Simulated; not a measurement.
## Na2MoO4 (Fd-3m): Mo_i (8-fold void), q = +4

How does the lattice of Na2MoO4 (Fd-3m) respond to Mo_i (8-fold void) at charge +4, and which states lie at the filling edge? The model is a cell of 56 host atoms with 1 Mo put in.

Main program and level: unnamed code; plane-wave PAW DFT, PBEsol; relaxation and single points of a defect supercell at fixed charge in a uniform background.

## Step 1: The starting structure

The cell holds 57 atoms: 16 Na, 9 Mo and 32 O. Cell: a = 9.086 Å, b = 9.086 Å, c = 9.086 Å, α = 90.0°, β = 90.0°, γ = 90.0°. It derives from Na2MoO4 (space group Fd-3m). Nearest the centre at fractional (0.000, 1.000, 0.000): Mo57 at 0.00 Å, Na1 at 1.97 Å, Na15 at 1.97 Å, Na6 at 1.97 Å, Na12 at 1.97 Å, O46 at 2.16 Å, O41 at 2.16 Å, O55 at 2.16 Å. The cell carries charge +4.

The host's dielectric constants go in as inputs: 2.94 for the electrons alone, 6.43 with the ions, from a response run on this crystal (DFPT, PBEsol) at that run's own cell.

The cell's shortest repeat is 9.1 Å.

Spin is on, and the cell's moment is fixed at 2 μB.

## Step 2: Relaxation, PBEsol

Random displacements of about 0.05 Å break the site symmetry at the start, so that the relaxation can reach a distorted minimum if there is one. Forces are taken at one point at (¼, ¼, ¼). The cell holds 4 electrons fewer than the neutral one, with a uniform background that keeps it neutral on the whole. The moment is locked at 2 μB to get this spin state; other moments, where tried, are runs of their own.

File qp4_M2.relax/input.yaml:

```yaml
crystal:
  lattice:
    - [9.08573038, 0.0, 0.0]
    - [0.0, 9.08573038, 0.0]
    - [0.0, 0.0, 9.08573038]
  atoms:
    - { symbol: Na, position: [0.125, 0.125, 0.125] }
    - { symbol: Na, position: [0.125, 0.625, 0.625] }
    - { symbol: Na, position: [0.625, 0.125, 0.625] }
    - { symbol: Na, position: [0.625, 0.625, 0.125] }
    - { symbol: Na, position: [0.125, 0.375, 0.375] }
    - { symbol: Na, position: [0.125, 0.875, 0.875] }
    - { symbol: Na, position: [0.625, 0.375, 0.875] }
    - { symbol: Na, position: [0.625, 0.875, 0.375] }
    - { symbol: Na, position: [0.375, 0.375, 0.125] }
    - { symbol: Na, position: [0.375, 0.875, 0.625] }
    - { symbol: Na, position: [0.875, 0.375, 0.625] }
    - { symbol: Na, position: [0.875, 0.875, 0.125] }
    - { symbol: Na, position: [0.375, 0.125, 0.375] }
    - { symbol: Na, position: [0.375, 0.625, 0.875] }
    - { symbol: Na, position: [0.875, 0.125, 0.875] }
    - { symbol: Na, position: [0.875, 0.625, 0.375] }
    - { symbol: Mo, position: [0.0, 0.0, 0.5] }
    - { symbol: Mo, position: [0.0, 0.5, 0.0] }
    - { symbol: Mo, position: [0.5, 0.0, 0.0] }
    - { symbol: Mo, position: [0.5, 0.5, 0.5] }
    - { symbol: Mo, position: [0.25, 0.25, 0.75] }
    - { symbol: Mo, position: [0.25, 0.75, 0.25] }
    - { symbol: Mo, position: [0.75, 0.25, 0.25] }
    - { symbol: Mo, position: [0.75, 0.75, 0.75] }
    - { symbol: O, position: [0.36275759, 0.36275759, 0.86275759] }
    - { symbol: O, position: [0.36275759, 0.86275759, 0.36275759] }
    - { symbol: O, position: [0.86275759, 0.36275759, 0.36275759] }
    - { symbol: O, position: [0.86275759, 0.86275759, 0.86275759] }
    - { symbol: O, position: [0.38724241, 0.11275759, 0.11275759] }
    - { symbol: O, position: [0.38724241, 0.61275759, 0.61275759] }
    - { symbol: O, position: [0.88724241, 0.11275759, 0.61275759] }
    - { symbol: O, position: [0.88724241, 0.61275759, 0.11275759] }
    - { symbol: O, position: [0.11275759, 0.11275759, 0.38724241] }
    - { symbol: O, position: [0.11275759, 0.61275759, 0.88724241] }
    - { symbol: O, position: [0.61275759, 0.11275759, 0.88724241] }
    - { symbol: O, position: [0.61275759, 0.61275759, 0.38724241] }
    - { symbol: O, position: [0.11275759, 0.38724241, 0.11275759] }
    - { symbol: O, position: [0.11275759, 0.88724241, 0.61275759] }
    - { symbol: O, position: [0.61275759, 0.38724241, 0.61275759] }
    - { symbol: O, position: [0.61275759, 0.88724241, 0.11275759] }
    - { symbol: O, position: [0.13724241, 0.13724241, 0.86275759] }
    - { symbol: O, position: [0.13724241, 0.63724241, 0.36275759] }
    - { symbol: O, position: [0.63724241, 0.13724241, 0.36275759] }
    - { symbol: O, position: [0.63724241, 0.63724241, 0.86275759] }
    - { symbol: O, position: [0.13724241, 0.36275759, 0.63724241] }
    - { symbol: O, position: [0.13724241, 0.86275759, 0.13724241] }
    - { symbol: O, position: [0.63724241, 0.36275759, 0.13724241] }
    - { symbol: O, position: [0.63724241, 0.86275759, 0.63724241] }
    - { symbol: O, position: [0.38724241, 0.38724241, 0.38724241] }
    - { symbol: O, position: [0.38724241, 0.88724241, 0.88724241] }
    - { symbol: O, position: [0.88724241, 0.38724241, 0.88724241] }
    - { symbol: O, position: [0.88724241, 0.88724241, 0.38724241] }
    - { symbol: O, position: [0.36275759, 0.13724241, 0.63724241] }
    - { symbol: O, position: [0.36275759, 0.63724241, 0.13724241] }
    - { symbol: O, position: [0.86275759, 0.13724241, 0.13724241] }
    - { symbol: O, position: [0.86275759, 0.63724241, 0.63724241] }
  supercell: [1, 1, 1]
  defects: [{ interstitial: { symbol: Mo, position: [0.0, 1.0, 0.0] } }]
total_charge: 4
basis:
  ecutwfc: 420
  xc_grid: 2
hamiltonian:
  xc: pbesol
kpoints:
  mp_grid: { grid: [1, 1, 1], shift: [0.25, 0.25, 0.25] }
magnetization:
  spin_polarized: true
  initial_magnetization: 2
  spin_locking: { lock_magnetization: hard }
scf:
  occupations: { method: fixed }
  max_iter: 100
output:
  forces: true
  charged_corrections: { epsilon: 2.94, static_epsilon: 6.43 }
relax:
  f_tol: 0.02
  max_steps: 80
  random_displacement: { amplitude: 0.05, seed: 2126 }
checkpoint:
  write: "../qp4_M2.relax.run"
  compress: false
  write_wavefunctions: true
  write_every: 100000
```

Run with:

```sh
dft run input.yaml --threads 4 --pin off --max-ram 7536MiB --backend cpu --events-out ev --progress --plain --runs-dir out
```

Numbers of over 12 decimals in the logs are rounded to 6 here.

What it wrote:

```text
[... repeated set-up lines and file paths are left out, and long positions are rounded to six places ...]
Engine: dft, aarch64-unknown-linux-gnu
Pseudopotentials: kind: paw
Pseudopotential: Na, paw, valence charge 9, recommended cutoff 420 eV (normal), Na.paw
Pseudopotential: Mo, paw, valence charge 14, recommended cutoff 420 eV (normal), Mo.paw
Pseudopotential: O, paw, valence charge 6, recommended cutoff 420 eV (normal), O.paw
Functional definition: PBEsol
  exchange = pbesol_x
  correlation = pbesol_c
Crystal: 57 atoms, lattice volume = 750.032 Å³
Basis set: ecut = 420 eV, 14771 PW (Γ), exchange–correlation on 128×128×128 points (8 copies of the dense FFT grid, shifted against one another)
Bands: 287, of which v1, the nominal top of the filled ones, is band 229 counted from 1 (228 counted from 0)
Symmetry: 1 space group operations
k-points: 1
Non-local potential: Na, projectors of the file, l = 0: 3, l = 1: 2, l = 2: 1
Non-local potential: Mo, projectors of the file, l = 0: 3, l = 1: 2, l = 2: 2, l = 3: 1
Non-local potential: O, projectors of the file, l = 0: 2, l = 1: 2, l = 2: 1
PAW form: soft (Blöchl's): semilocal exchange-correlation on the pseudo side does not see the compensation charge
PAW frozen core: Na, regenerated for the run's functional, and the local potential with it (the file was generated under x = pbe(κ = 0.804, μ = 0.219515), c = pbe(β = 0.066725))
PAW frozen core: Mo, regenerated for the run's functional, and the local potential with it (the file was generated under x = pbe(κ = 0.804, μ = 0.219515), c = pbe(β = 0.066725))
PAW frozen core: O, regenerated for the run's functional, and the local potential with it (the file was generated under x = pbe(κ = 0.804, μ = 0.219515), c = pbe(β = 0.066725))
PAW one-centre angular grid: Na, 110 points (default); XC on 64 Gauss nodes
PAW one-centre angular grid: Mo, 590 points (default); XC on 64 Gauss nodes
PAW one-centre angular grid: O, 110 points (default); XC on 64 Gauss nodes
Initial density: superposition of atomic densities (chi_scale 0.1, normalization cell, long waves kept (reshape's long-wave potential 0.20 eV rms))
Starting moments: Σ|m| = 2 μB on 57 of 57 sites
Initial wavefunctions: pseudopotential atomic-orbital guess
Functional: x = pbesol(κ = 0.804, μ = 0.123457), c = pbesol(β = 0.046)
SCF iter   1: F=—  HF=-85762.608049 eV  |F-HF|=—  |Δ(HF+E_count)|=         —  Δρ=7.56e-2 (↑7.39e-2 ↓7.56e-2)  dr2=3.40e2  dr2_m=3.55e-1  M=2.000 μB ∫|m|=2.061 μB  β_m=0.30  ethr=3.10e-3  ⟨swp⟩=5.0  Hψ=1630  notcnv=0  defer=108
preconditioner: auto → Resta (q_TF=auto, 2.513 Å⁻¹)  ε∞=4.0  [insulator: Δε(μ)=0.016 eV  Ē_g=12.567 eV  n_scr=202 (ndim 8)  ℏωp=21.8 eV  f_vac=0.000  ε∞_Penn≈4.0]
spin=Collinear: Resta preconditioning applied to the charge; magnetization (m = ρ↑ − ρ↓) channel mixes plain (no charge-response kernel on spin).
SCF iter   2: F=—  HF=-85704.997487 eV  |F-HF|=—  |Δ(HF+E_count)|=    5.76e1  Δρ=4.39e-2 (↑3.74e-2 ↓4.39e-2)  dr2=7.78e1  dr2_m=7.19e-1  M=2.000 μB ∫|m|=2.198 μB  β_m=0.36  ethr=3.10e-3  ⟨swp⟩=3.0  Hψ=1091  notcnv=0  defer=111
SCF iter   3: F=—  HF=-85689.970516 eV  |F-HF|=—  |Δ(HF+E_count)|=    1.50e1  Δρ=3.48e-2 (↑2.43e-2 ↓3.48e-2)  dr2=4.00e1  dr2_m=6.27e-1  M=2.000 μB ∫|m|=2.159 μB  β_m=0.37  ethr=3.10e-3  ⟨swp⟩=2.5  Hψ=1063  notcnv=0  defer=111
SCF iter   4: F=—  HF=-85685.775080 eV  |F-HF|=—  |Δ(HF+E_count)|=    4.20e0  Δρ=2.01e-2 (↑1.35e-2 ↓2.01e-2)  dr2=1.31e1  dr2_m=3.12e-1  M=2.000 μB ∫|m|=2.222 μB  β_m=0.42  ethr=3.10e-3  ⟨swp⟩=2.0  Hψ=870  notcnv=0  defer=110
SCF iter   5: F=—  HF=-85683.201770 eV  |F-HF|=—  |Δ(HF+E_count)|=    2.57e0  Δρ=1.20e-2 (↑8.36e-3 ↓1.20e-2)  dr2=5.43e0  dr2_m=1.60e-1  M=2.000 μB ∫|m|=2.232 μB  β_m=0.45  ethr=2.87e-3  ⟨swp⟩=2.0  Hψ=819  notcnv=0  defer=111
SCF iter   6: F=—  HF=-85682.233765 eV  |F-HF|=—  |Δ(HF+E_count)|=   9.68e-1  Δρ=2.01e-2 (↑3.21e-3 ↓2.01e-2)  dr2=7.04e0  dr2_m=6.40e-1  M=2.000 μB ∫|m|=2.239 μB  β_m=0.48  ethr=1.19e-3  ⟨swp⟩=2.0  Hψ=663  notcnv=0  defer=111
SCF iter   7: F=—  HF=-85682.340708 eV  |F-HF|=—  |Δ(HF+E_count)|=   1.07e-1  Δρ=8.79e-3 (↑4.36e-3 ↓8.79e-3)  dr2=1.54e0  dr2_m=6.72e-2  M=2.000 μB ∫|m|=2.247 μB  β_m=0.42  ethr=1.19e-3  ⟨swp⟩=2.0  Hψ=618  notcnv=0  defer=112
SCF iter   8: F=—  HF=-85682.202123 eV  |F-HF|=—  |Δ(HF+E_count)|=   1.39e-1  Δρ=6.51e-3 (↑1.92e-3 ↓6.51e-3)  dr2=6.91e-1  dr2_m=5.74e-2  M=2.000 μB ∫|m|=2.252 μB  β_m=0.48  ethr=3.36e-4  ⟨swp⟩=2.0  Hψ=650  notcnv=0  defer=109
SCF iter   9: F=—  HF=-85682.194861 eV  |F-HF|=—  |Δ(HF+E_count)|=   7.26e-3  Δρ=1.61e-2 (↑9.43e-4 ↓1.61e-2)  dr2=3.95e0  dr2_m=4.41e-1  M=2.000 μB ∫|m|=2.274 μB  β_m=0.74  ethr=1.51e-4  ⟨swp⟩=2.0  Hψ=662  notcnv=0  defer=112  recentre
SCF iter  10: F=—  HF=-85682.188590 eV  |F-HF|=—  |Δ(HF+E_count)|=   6.27e-3  Δρ=5.95e-3 (↑1.91e-3 ↓5.95e-3)  dr2=6.79e-1  dr2_m=5.11e-2  M=2.000 μB ∫|m|=2.256 μB  β_m=0.61  ethr=1.51e-4  ⟨swp⟩=2.0  Hψ=617  notcnv=0  defer=112
SCF iter  11: F=—  HF=-85682.154010 eV  |F-HF|=—  |Δ(HF+E_count)|=   3.46e-2  Δρ=5.70e-3 (↑7.71e-4 ↓5.70e-3)  dr2=4.10e-1  dr2_m=5.38e-2  M=2.000 μB ∫|m|=2.241 μB  β_m=0.61  ethr=1.48e-4  ⟨swp⟩=2.0  Hψ=644  notcnv=0  defer=112
SCF iter  12: F=—  HF=-85682.152231 eV  |F-HF|=—  |Δ(HF+E_count)|=   1.78e-3  Δρ=1.35e-2 (↑5.16e-4 ↓1.35e-2)  dr2=2.60e0  dr2_m=3.09e-1  M=2.000 μB ∫|m|=2.256 μB  β_m=0.45  ethr=8.94e-5  ⟨swp⟩=1.5  Hψ=469  notcnv=0  defer=108  recentre
SCF iter  13: F=—  HF=-85682.140850 eV  |F-HF|=—  |Δ(HF+E_count)|=   1.14e-2  Δρ=9.66e-3 (↑3.79e-4 ↓9.66e-3)  dr2=1.39e0  dr2_m=1.60e-1  M=2.000 μB ∫|m|=2.242 μB  β_m=0.20  ethr=8.94e-5  ⟨swp⟩=2.0  Hψ=481  notcnv=0  defer=106
SCF iter  14: F=—  HF=-85682.128851 eV  |F-HF|=—  |Δ(HF+E_count)|=   1.20e-2  Δρ=4.01e-3 (↑4.55e-4 ↓4.01e-3)  dr2=2.70e-1  dr2_m=2.78e-2  M=2.000 μB ∫|m|=2.237 μB  β_m=0.25  ethr=8.94e-5  ⟨swp⟩=1.5  Hψ=472  notcnv=0  defer=107
SCF iter  15: F=—  HF=-85682.123809 eV  |F-HF|=—  |Δ(HF+E_count)|=   5.04e-3  Δρ=2.98e-3 (↑3.11e-4 ↓2.98e-3)  dr2=1.16e-1  dr2_m=1.52e-2  M=2.000 μB ∫|m|=2.224 μB  β_m=0.31  ethr=5.90e-5  ⟨swp⟩=2.0  Hψ=472  notcnv=0  defer=109
SCF iter  16: F=—  HF=-85682.123308 eV  |F-HF|=—  |Δ(HF+E_count)|=   5.01e-4  Δρ=2.84e-3 (↑2.00e-4 ↓2.84e-3)  dr2=1.23e-1  dr2_m=1.40e-2  M=2.000 μB ∫|m|=2.225 μB  β_m=0.66  ethr=2.54e-5  ⟨swp⟩=1.0  Hψ=614  notcnv=0  defer=108
SCF iter  17: F=—  HF=-85682.122709 eV  |F-HF|=—  |Δ(HF+E_count)|=   6.00e-4  Δρ=9.35e-4 (↑2.55e-4 ↓9.35e-4)  dr2=1.05e-2  dr2_m=1.43e-3  M=2.000 μB ∫|m|=2.215 μB  β_m=0.58  ethr=2.54e-5  ⟨swp⟩=1.0  Hψ=468  notcnv=0  defer=106
[...]
relax step   4: F+E_penalty+E_count = -85695.08745096 eV  Δ(F+E_penalty+E_count) = -1.459e0 eV  max|allowed force component| = 6.921e-1 eV/Å  Δτ_max = 0.2000 Å  (8 SCF iters, dr2 threshold 1.00e-4 eV, accepted)
relax step   5: F+E_penalty+E_count = -85695.46944563 eV  Δ(F+E_penalty+E_count) = -3.820e-1 eV  max|allowed force component| = 1.300e-1 eV/Å  Δτ_max = 0.2000 Å  (8 SCF iters, dr2 threshold 5.82e-5 eV, accepted)
relax step   6: F+E_penalty+E_count = -85695.48898234 eV  Δ(F+E_penalty+E_count) = -1.954e-2 eV  max|allowed force component| = 5.148e-2 eV/Å  Δτ_max = 0.0250 Å  (8 SCF iters, dr2 threshold 1.06e-6 eV, accepted)
SCF iter   1: F=—  HF=-85695.493553 eV  |F-HF|=—  |Δ(HF+E_count)|=         —  Δρ=6.57e-4 (↑6.30e-4 ↓6.57e-4)  dr2=1.44e-2  dr2_m=9.45e-5  M=2.000 μB ∫|m|=2.065 μB  β_m=0.30  ethr=2.78e-5  ⟨swp⟩=4.5  Hψ=897  notcnv=0  defer=111
SCF iter   2: F=—  HF=-85695.491234 eV  |F-HF|=—  |Δ(HF+E_count)|=   2.32e-3  Δρ=4.52e-4 (↑4.12e-4 ↓4.52e-4)  dr2=4.38e-3  dr2_m=2.83e-5  M=2.000 μB ∫|m|=2.065 μB  β_m=0.45  ethr=3.15e-6  ⟨swp⟩=2.0  Hψ=620  notcnv=0  defer=112
SCF iter   3: F=—  HF=-85695.489819 eV  |F-HF|=—  |Δ(HF+E_count)|=   1.42e-3  Δρ=2.10e-4 (↑1.95e-4 ↓2.10e-4)  dr2=1.24e-3  dr2_m=5.31e-6  M=2.000 μB ∫|m|=2.065 μB  β_m=0.49  ethr=9.55e-7  ⟨swp⟩=2.5  Hψ=782  notcnv=0  defer=108
SCF iter   4: F=—  HF=-85695.489435 eV  |F-HF|=—  |Δ(HF+E_count)|=   3.84e-4  Δρ=5.26e-5 (↑5.26e-5 ↓5.23e-5)  dr2=1.24e-4  dr2_m=2.69e-7  M=2.000 μB ∫|m|=2.065 μB  β_m=0.48  ethr=2.70e-7  ⟨swp⟩=2.0  Hψ=808  notcnv=0  defer=105
SCF iter   5: F=—  HF=-85695.489405 eV  |F-HF|=—  |Δ(HF+E_count)|=   2.96e-5  Δρ=2.43e-5 (↑2.38e-5 ↓2.43e-5)  dr2=1.61e-5  dr2_m=1.20e-7  M=2.000 μB ∫|m|=2.065 μB  β_m=0.63  ethr=2.71e-8  ⟨swp⟩=2.0  Hψ=793  notcnv=0  defer=105
SCF iter   6: F=—  HF=-85695.491247 eV  |F-HF|=—  |Δ(HF+E_count)|=   1.84e-3  Δρ=1.44e-5 (↑1.44e-5 ↓1.41e-5)  dr2=6.68e-6  dr2_m=1.54e-8  M=2.000 μB ∫|m|=2.065 μB  β_m=0.60  ethr=3.50e-9  ⟨swp⟩=2.0  Hψ=821  notcnv=0  defer=105
SCF iter   7: F=—  HF=-85695.491247 eV  |F-HF|=—  |Δ(HF+E_count)|=   3.28e-7  Δρ=4.87e-6 (↑4.83e-6 ↓4.87e-6)  dr2=8.79e-7  dr2_m=1.40e-9  M=2.000 μB ∫|m|=2.065 μB  β_m=0.66  ethr=1.46e-9  ⟨swp⟩=2.0  Hψ=727  notcnv=0  defer=105
SCF iter   8: F=—  HF=-85695.491247 eV  |F-HF|=—  |Δ(HF+E_count)|=   1.99e-7  Δρ=1.89e-6 (↑1.85e-6 ↓1.89e-6)  dr2=1.47e-7  dr2_m=2.49e-10  M=2.000 μB ∫|m|=2.065 μB  β_m=0.71  ethr=1.92e-10  ⟨swp⟩=2.0  Hψ=688  notcnv=0  defer=105
SCF iter   9: F=-85695.491247 eV  HF=-85695.491247 eV  |F-HF|=4.53e-8  |Δ(HF+E_count)|=   5.17e-8  Δρ=1.62e-6 (↑1.56e-6 ↓1.62e-6)  dr2=8.44e-8  dr2_m=5.58e-11  M=2.000 μB ∫|m|=2.065 μB  ethr=2.18e-11  ⟨swp⟩=3.0  Hψ=1436  notcnv=0
SCF 7 converged in 9 iterations: F = -85695.491247 eV  dr2 = 8.44e-8
relax step   7: F+E_penalty+E_count = -85695.49124700 eV  Δ(F+E_penalty+E_count) = -2.265e-3 eV  max|allowed force component| = 1.354e-2 eV/Å  Δτ_max = 0.0136 Å  (9 SCF iters, accepted)
NSCF: frozen V_eff on 1 k-points
the band table was solved once a step of the walk had ended and its energy, with any forces and stress, was formed, with the checks that follow a solve (2284 applications of the Hamiltonian). They found nothing against the state; [...]
SCF converged after 9 iterations
Stability checked in part: among states of this total moment the steps that led to this state did not find it unstable. No probe was made; neither looks for a lower state of another moment (fixed_total_moment; see scf.lower_state_search)
Magnetization: 2.0000 μB (230.0000 up, 228.0000 down)
Absolute magnetization: 2.0708 μB (∫|ρ↑−ρ↓|, with the PAW one-centre terms)
Spin contamination: 0.0043 ħ² per cell (⟨S²⟩ above its minimum at these occupations)
Per-site moments (μB) at R_I (Å): [(0.000160867, 0.883452436989), (0.000133801, 0.964316), (0.000132633, 0.964183), [... 54 left out ...]
Free energy (F): -85695.491247 eV
Harris-Foulkes:  -85695.491247 eV  (|F-HF|=4.53e-8)
Internal energy: -85695.491247 eV  (E = F + TS)
E sigma→0 (E₀):  -85695.491247 eV
Fermi energy:    6.792381 (↑ 6.792381, ↓ 4.829231) eV
--- Per-component energies (eV) ---
  E_band       = -5644.114294
  E_kinetic    = 11419.104474
  E_local      = -42810.591486  (includes V_loc(G=0)·N_el)
  E_nonlocal   = 4681.138213
  E_hartree    = 14947.167628
  E_xc         = -4539.585321
  E_vxc        = -5777.665484  (∫ρ·V_xc dr)
  E_paw        = -37207.238452  (= ΣΔE_a)
  E_vpaw       = -3050.514852  (= ΣTr[D̂ρ^β])
  E_aug_tail   = 0.078774  (compensation charges beyond the density's cutoff)
  E_ewald      = -32189.453085
  E_core_change = 3.888007  (= ΣΔE_core)
  E_smearing   = -0.000000  (= −TS)
  E_closure    = -0.000000  (closes the sum)
  E_deformation_potential = 58.258277  (in the stress; not in F)
  Σ components = -85695.491247   (vs F -85695.491247, Δ=0.00e0)
--- Forces (eV/Å), atoms counted from 1 ---
  atom   1  Na     0.00242523     0.00058162    -0.00028891
  atom   2  Na     0.00182195    -0.00085511    -0.00000900
  [... 3 atoms left out ...]
  atom   6  Na     0.00150395     0.00305020     0.00089361
  [... 5 atoms left out ...]
  atom  12  Na     0.00288640     0.00070416     0.00042679
  [... 2 atoms left out ...]
  atom  15  Na    -0.00033622    -0.00097838     0.00004505
  [... 12 atoms left out ...]
  atom  28  O      0.00432973     0.00333170     0.00305351
  [... 8 atoms left out ...]
  atom  37  O     -0.00133295     0.00019651    -0.00235852
  [... 3 atoms left out ...]
  atom  41  O      0.00180243     0.00251383    -0.00212287
  [... 4 atoms left out ...]
  atom  46  O      0.00015691     0.00029549     0.00238888
  [... 8 atoms left out ...]
  atom  55  O     -0.00594504     0.00755858     0.00786508
  [... 1 atom left out ...]
  atom  57  Mo    -0.00210273    -0.01353744    -0.01155874
  max |Σ_I F_I| component: 8.97e-5 eV/Å
--- Charged-cell corrections in eV (Makov–Payne, q = +4.000 e, ε = 6.430) ---
  F (periodic)     = -85695.491247  (uncorrected; the corrections below are reported, never added to it)
  E_corr1          = +5.594688  (monopole, q²α_M/2εL)
  F Makov-Payne    = -85689.896559  (F + E_corr1; no measured alignment; for a localised charge, not one spread in a band: unchecked)
  no potential alignment in this run, which stands beside a crystal: run the host's input off dft write-host-input, and read the two finished runs by dft place-levels (neither reads a slab, a wire or a sheet, whose cell leaves a vacuum)
--- Band table (eV) ---
  k-point 0 ↑: bands = ["-56.1714", "-55.9195", "-55.9166", "-55.9160", [... 279 left out ...] "14.0138", "14.4962", "14.6610", "14.8155"]
  k-point 0 ↓: bands = ["-55.8873", "-55.8840", "-55.8835", "-55.8829", [... 279 left out ...] "14.0275", "14.5137", "14.6829", "14.8519"]
--- Relaxed structure (7 steps of the walk, 7 accepted, 0 SCFs on fresh bases) ---
  F+E_penalty+E_count = -85695.49124700 eV   max|allowed force component| = 1.354e-2 eV/Å
  atoms:
    - { symbol: Na, position: [0.168614, 0.168265, 0.168880] }
    - { symbol: Na, position: [0.130563, 0.617756, 0.618100] }
    [... 3 atoms left out ...]
    - { symbol: Na, position: [0.168804, 0.831509, 0.831740] }
    [... 5 atoms left out ...]
    - { symbol: Na, position: [0.832116, 0.831756, 0.168490] }
    [... 2 atoms left out ...]
    - { symbol: Na, position: [0.832065, 0.168419, 0.832343] }
    [... 12 atoms left out ...]
    - { symbol: O, position: [0.881736, 0.881100, 0.881529] }
    [... 8 atoms left out ...]
    - { symbol: O, position: [0.115041, 0.391427, 0.114813] }
    [... 3 atoms left out ...]
    - { symbol: O, position: [0.119517, 0.118905, 0.881447] }
    [... 4 atoms left out ...]
    - { symbol: O, position: [0.119526, 0.881210, 0.119206] }
    [... 8 atoms left out ...]
    - { symbol: O, position: [0.881851, 0.118744, 0.118995] }
    [... 1 atom left out ...]
    - { symbol: Mo, position: [0.000751, -8.803408833159405e-5, 0.000161] }
```

The job ended after 2.8 min (4 threads of Arm Neoverse V1, shared host; peak memory 2.5 GiB; 11 min of CPU time).

The steps of the relaxation:

```csv
step,energy less that of the first step (eV),largest force component (eV/Å)
1,0.0000,6.1556
2,-7.8397,3.1936
3,-11.5042,1.9862
4,-12.9636,0.6921
5,-13.3456,0.1300
6,-13.3652,0.0515
7,-13.3674,0.0135
```

The atoms that moved most (Å, from the sites as typed, ahead of the random displacement, the mean shift of all atoms taken out):

```csv
atom,dx,dy,dz,length
Na6,0.393,-0.396,-0.396,0.684
Na12,-0.395,-0.393,0.392,0.681
Na15,-0.395,0.394,-0.391,0.681
Na1,0.391,0.393,0.396,0.681
O55,0.168,-0.168,-0.169,0.292
O28,0.167,0.166,0.167,0.289
O46,-0.166,0.167,-0.167,0.289
O41,-0.166,-0.167,0.167,0.289
```

The largest force component ends at 0.0135 eV/Å, within the tolerance of 0.02 eV/Å. The energy fell by 13.37 eV, counted from the randomly displaced start.

Neighbours of Mo57 at the end:

```csv
atom,distance (Å)
O28,1.870
O41,1.870
O46,1.870
O55,1.870
Na6,2.648
Na1,2.649
Na15,2.649
Na12,2.650
```

(Part 1 of 2 ends here.)

[Logs are printed without paths, hosts, clocks, repeated set-up lines and the standing remarks that a program may print on its own settings, such as how far it seeks lower states.]

[Hosts, paths, dates, database ids (printed as entryN), source tags and the programs' standing remarks are cut or masked in the printed files.]

[A defect's name tells the site on which it was built; relaxed atoms can leave that site.]

[For some hosts the program warned that the k-mesh of the response run may be too coarse for force constants and the static dielectric constant; such warnings are not shown here.]
